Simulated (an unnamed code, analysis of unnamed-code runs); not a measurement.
# N3VH centre in diamond: local vibrational mode, HSE06, part 2 of 2

Aim: the local vibrational mode of the N3VH centre in diamond, to be set beside the measurement. Set-up: HSE06, 32-site cell, PBE lattice, 420 eV, k: the zone centre alone, anharmonic cut. The model is a cell of 32 host atoms with 1 site emptied, N put on another atom's site, N put on another atom's site, N put on another atom's site and H put in between. The frequencies come from force constants among the defect atom and its neighbours, with the masses of the isotopes named. Exact exchange opens the gap, stiffens bonds and lessens the self-interaction error, at many times the cost.

unnamed code; HSE06, 32-site cell, PBE lattice, 420 eV, k: the zone centre alone, anharmonic cut.

So far. Step 2 (Relaxation, charge 0): Neighbours of the added atoms: H32: C31 1.06, N26 1.98, N22 1.98 Å.

**3. Local vibrational modes**

A local mode lives on the defect and the atoms next to it, so only the sites listed in the input are displaced, which costs far fewer SCF runs than the whole cell would.

This step: plane-wave PAW DFT, HSE06; finite-displacement force constants among the atoms nearest to a defect, the others at rest.

modes/input.yaml

```yaml
crystal:
  lattice:
    - [-3.57158176, 3.57158176, 3.57158176]
    - [3.57158176, -3.57158176, 3.57158176]
    - [3.57158176, 3.57158176, -3.57158176]
  atoms:
    - { symbol: C, position: [-0.000656012, -0.000241898, 0.498930435] }
    - { symbol: C, position: [0.00091255, 0.258063596, 0.257368693] }
    - { symbol: C, position: [-0.000655957, 0.49962734, -0.000936853] }
    - { symbol: C, position: [0.001958218, 0.755061677, 0.754365519] }
    - { symbol: C, position: [0.257649733, 0.00132381, 0.257368312] }
    - { symbol: C, position: [0.257649347, 0.258062807, 0.000629701] }
    - { symbol: C, position: [0.242484357, 0.498790418, 0.740879842] }
    - { symbol: C, position: [0.242484048, 0.741574091, 0.498095391] }
    - { symbol: C, position: [0.499212864, -0.000240982, -0.000936503] }
    - { symbol: C, position: [0.498375892, 0.242895449, 0.740877451] }
    - { symbol: C, position: [0.498376537, 0.741574484, 0.242201518] }
    - { symbol: C, position: [0.754649501, 0.002371946, 0.754367765] }
    - { symbol: C, position: [0.741160871, 0.242896299, 0.498094346] }
    - { symbol: C, position: [0.741159901, 0.498790149, 0.242200858] }
    - { symbol: C, position: [0.75464677, 0.755060693, 0.001673584] }
    - { symbol: C, position: [0.005740808, 0.00615312, 0.256286661] }
    - { symbol: C, position: [0.005742556, 0.256984822, 0.00546035] }
    - { symbol: C, position: [-0.005420249, 0.499382259, 0.749963105] }
    - { symbol: C, position: [-0.005420908, 0.750658314, 0.498685942] }
    - { symbol: C, position: [0.256569281, 0.006154195, 0.005460167] }
    - { symbol: C, position: [0.248142538, 0.248555289, 0.740971867] }
    - { symbol: "N", position: [0.223848526, 0.499613952, 0.498919559] }
    - { symbol: C, position: [0.248143831, 0.741667954, 0.24786157] }
    - { symbol: C, position: [0.498969182, -0.005006184, 0.749963464] }
    - { symbol: "N", position: [0.499198944, 0.224262231, 0.49891675] }
    - { symbol: "N", position: [0.499198456, 0.499613436, 0.223565586] }
    - { symbol: C, position: [0.498968682, 0.75065882, -0.005702793] }
    - { symbol: C, position: [0.75024485, -0.005006297, 0.498687837] }
    - { symbol: C, position: [0.741255073, 0.248556444, 0.247860873] }
    - { symbol: C, position: [0.750243375, 0.499381466, -0.005702946] }
    - { symbol: C, position: [0.765225475, 0.76563775, 0.764941551] }
    - { symbol: H, position: [0.593429431, 0.593847529, 0.593140203] }
basis:
  ecutwfc: 420
  xc_grid: 2
hamiltonian:
  xc: hse06
kpoints:
  mp_grid: { grid: [1, 1, 1] }
scf:
  occupations: { method: fermi_dirac, width: 0.01 }
  max_iter: 120
output: {}
checkpoint:
  read: "../relax.run"
phonons:
  supercell: [1, 1, 1]
  displaced_sites: [30, 31]
```

Run with:

```bash
dft run input.yaml --threads 2 --pin off --max-ram 3768MiB --backend cpu --events-out ev --progress --plain --runs-dir out
```

Numbers of over 12 decimals in the logs are rounded to 6 here.

What it wrote:

```text
[...]
Warning: the atoms were moved onto the symmetric positions of the space group found under crystal.symmetry.tolerance 1.0e-5 (fractional; [...]
Warning: basis.xc_grid 2: finite-displacement phonons take 3 at the least, and a number is run as typed, so the frequencies can be off [figures from the program's tests cut]. [...]
Warning: checkpoint.read: the run can stay near the saved state's solution: 15 site(s) moved relative to the saved geometry (max |Δs| = 6.208e-6 fractional); [...]
[...]
Crystal: 32 atoms, lattice volume = 182.239 Å³
Basis set: ecut = 420 eV, 3559 PW (Γ), exchange–correlation on 90×90×90 points (8 copies of the dense FFT grid, shifted against one another)
Bands: 96, of which v1, the nominal top of the filled ones, is band 64 counted from 1 (63 counted from 0)
Symmetry: 6 space group operations
k-points: 1
[...]
max |Σ_I F_I| component: 4.94e-6 eV/Å
--- Band table (eV) ---
[...]
--- Phonons: 4 displaced members + reference (amplitude 0.0025 Å, Σ member SCF iterations 44) ---
  symmetry images taken by strict's conditions (phonons.symmetry_images: auto; settled by no image being taken that strict refuses)
  force constants formed among 2 of 32 sites (C 30, H 31); the other 30 at rest. The modes move the named sites alone.
  the frequencies, the zero-point energy and the sums are of the block with the acoustic sum rule laid on its rows. Row sums over every site: 1.8e-4 eV/Å² at the most
  transpose residual: 3.7e-5 eV/Å²
  largest component of a force at the reference: 3.6e-4 eV/Å on a named site, 6.0e-4 eV/Å on a site at rest
  frequencies among the named sites at Γ of the cell (cm⁻¹): 875.47 984.70 984.70 1401.10 1401.10 3345.48
  unstable modes among the named sites: 0
  frequencies as built, with no sum rule (cm⁻¹): 875.48 984.71 984.71 1401.10 1401.10 3345.48
  zero-point energy: 0.557468 eV/cell   skipped modes (ω ≤ 0): 0
  not written: the harmonic force-constant file, the file of eigenvectors (these modes' are written with the force constants), the density of states and the dispersion, which are of every site
[key lines of the parts left out:]
Free energy (F): -8184.485770 eV
Fermi energy:    15.052511 eV
```

Run time: 47 s. Hardware: 2 threads of Arm Neoverse V1, shared host; peak memory 0.55 GiB; 89 s of CPU time.

Numbers from this step:

- free energy: -8184.4858 eV

The modes with the largest weight on the probed atoms (the light atom of a pair), for the masses of each isotope. Modes of the displaced atoms (local only where they lie over the host's phonons):

| isotopes | mode (cm⁻¹) | share of the defect atoms |
| --- | --- | --- |
| H | 3346 | 0.925 |
| H | 1401 | 0.819 |
| H | 1401 | 0.819 |

**4. Point 1 along the mode**

A light atom samples the curved part of its well, so the energy is mapped along the mode and the one-dimensional Schrödinger equation solved on it.

This step: plane-wave PAW DFT, HSE06; single point of a defect supercell.

cut0/input.yaml, as its differences from modes/input.yaml of step 3:

```diff
@@ -36,4 +36,4 @@
     - { symbol: C, position: [0.750243375, 0.499381466, -0.005702946] }
-    - { symbol: C, position: [0.765225475, 0.76563775, 0.764941551] }
-    - { symbol: H, position: [0.593429431, 0.593847529, 0.593140203] }
+    - { symbol: C, position: [0.761375829, 0.761788103, 0.761091905] }
+    - { symbol: H, position: [0.640066076, 0.640484174, 0.639776848] }
 basis:
@@ -48,7 +48,5 @@
   max_iter: 120
-output: {}
+output:
+  forces: true
 checkpoint:
   read: "../relax.run"
-phonons:
-  supercell: [1, 1, 1]
-  displaced_sites: [30, 31]
```

What it wrote:

```text
[...]
Crystal: 32 atoms, lattice volume = 182.239 Å³
Basis set: ecut = 420 eV, 3559 PW (Γ), exchange–correlation on 90×90×90 points (8 copies of the dense FFT grid, shifted against one another)
Bands: 96, of which v1, the nominal top of the filled ones, is band 64 counted from 1 (63 counted from 0)
Symmetry: 6 space group operations
[...]
k-points: 1
[...]
SCF iter   5: F=-8178.846479 eV  HF=-8178.846605 eV  |F-HF|=1.26e-4  |Δ(HF+E_count)|=   1.66e-4  Δρ=4.03e-4  dr2=2.37e-4  ethr=1.14e-6  ⟨swp⟩=4.0  Hψ=246  notcnv=0
SCF 1 stopped early in 5 iterations: F = -8178.846479 eV  dr2 = 2.37e-4
[...]
Frozen-core exchange: fock
SCF iter   1: F=—  HF=-8180.808301 eV  |F-HF|=—  |Δ(HF+E_count)|=         —  Δρ=1.05e-2  dr2=9.63e-2  ethr=1.85e-6  ⟨swp⟩=8.0  Hψ=516  notcnv=0
[...]
SCF 3 converged in 2 iterations: F = -8180.798155 eV  dr2 = 4.31e-8
[...]
Free energy (F): -8180.798155 eV
[...]
Internal energy: -8180.798155 eV  (E = F + TS)
E sigma→0 (E₀):  -8180.798155 eV
Fermi energy:    15.061631 eV
[...]
--- Forces (eV/Å), atoms counted from 1 ---
  atom   1  C     -0.00734789    -0.00734789    -0.03375611
  atom   2  C      0.01379611     0.05597958     0.05597958
  [... 2 atoms left out ...]
  atom   5  C      0.05597958     0.01379611     0.05597958
  atom   6  C      0.05597958     0.05597958     0.01379611
  [... 3 atoms left out ...]
  atom  10  C     -0.01085747    -0.00631457     0.01038581
  [... 2 atoms left out ...]
  atom  13  C      0.01038581    -0.00631457    -0.01085747
  [... 8 atoms left out ...]
  atom  22  N     -0.00542615     0.14213799     0.14213799
  [... 2 atoms left out ...]
  atom  25  N      0.14213799    -0.00542615     0.14213799
  atom  26  N      0.14213799     0.14213799    -0.00542615
  [... 4 atoms left out ...]
  atom  31  C     18.81730877    18.81730877    18.81730877
  atom  32  H    -18.82686859   -18.82686859   -18.82686859
  max |Σ_I F_I| component: 1.13e-4 eV/Å
--- Band table (eV) ---
[...]
```

Elapsed: 10 s, on 2 threads; peak memory 0.54 GiB; 18 s of CPU time.

Numbers from this step:

* free energy: -8180.7982 eV

The other runs of this kind differ in structure, charge or spin alone:

| run | outcome | energy less the first (eV) | moment (μB) | time |
| --- | --- | --- | --- | --- |
| point 1 along the mode | converged | 0.0000 | 0.00 | 10 s |
| point 2 along the mode | converged | -2.0580 | 0.00 | 9.8 s |
| point 3 along the mode | converged | -3.0433 | 0.00 | 10 s |
| point 4 along the mode | converged | -3.5511 | 0.00 | 10 s |
| point 5 along the mode | converged | -3.5872 | 0.00 | 10 s |
| point 6 along the mode | converged | -3.3400 | 0.00 | 10 s |
| point 7 along the mode | converged | -3.0309 | 0.00 | 10 s |
| point 8 along the mode | converged | -2.6302 | 0.00 | 10 s |
| point 9 along the mode | converged | -2.2136 | 0.00 | 10 s |

**5. Anharmonic fundamental**

Analysis of the runs above: one-dimensional Schroedinger equation on a polynomial through HSE06 energies along the local mode.

It gives:

* stretch: 3223 cm⁻¹
* stretch harmonic: 3346 cm⁻¹

The energy by normal coordinate:

| normal coordinate (amu½ Å) | energy (eV) |
| --- | --- |
| -0.301 | 3.69 |
| -0.221 | 1.63 |
| -0.151 | 0.644 |
| -0.075 | 0.137 |
| 0.000 | 0 |
| 0.075 | 0.100 |
| 0.151 | 0.348 |
| 0.221 | 0.657 |
| 0.301 | 1.06 |
| 0.381 | 1.47 |

**6. Outcome**

| Item | Value |
| --- | --- |
| distance from the defect atom to its nearest neighbour | 1.063 Å |
| C-H stretch, 1H | 3223 cm⁻¹ |
| C-H bend, 1H | 1401 cm⁻¹ |
| time of the whole chain | 3.1 min on 2 threads |

What this shows: C-H stretch, 1H: computed 3223 cm⁻¹, measured 3107 cm⁻¹; 116 cm⁻¹ (4 %) above the measurement. C-H bend, 1H: computed 1401 cm⁻¹, measured 1405 cm⁻¹; 4 cm⁻¹ (0 %) below the measurement. The anharmonic cut moves the C-H stretch, 1H from 3346 to 3223 cm⁻¹; a straight cut leaves out the coupling to the other modes. Only the named neighbours move, so modes near the host's band are approximate. Limits: the zone centre alone is a coarse sampling for this cell; the periodic copies of the defect are only 6.2 Å apart.

[Logs are printed without paths, hosts, clocks, repeated set-up lines and the standing remarks that a program may print on its own settings, such as how far it seeks lower states.]

[Hosts, paths, dates, database ids (printed as entryN), source tags and the programs' standing remarks are cut or masked in the printed files.]

[For some hosts the program warned that the k-mesh of the response run may be too coarse for force constants and the static dielectric constant; such warnings are not shown here.]
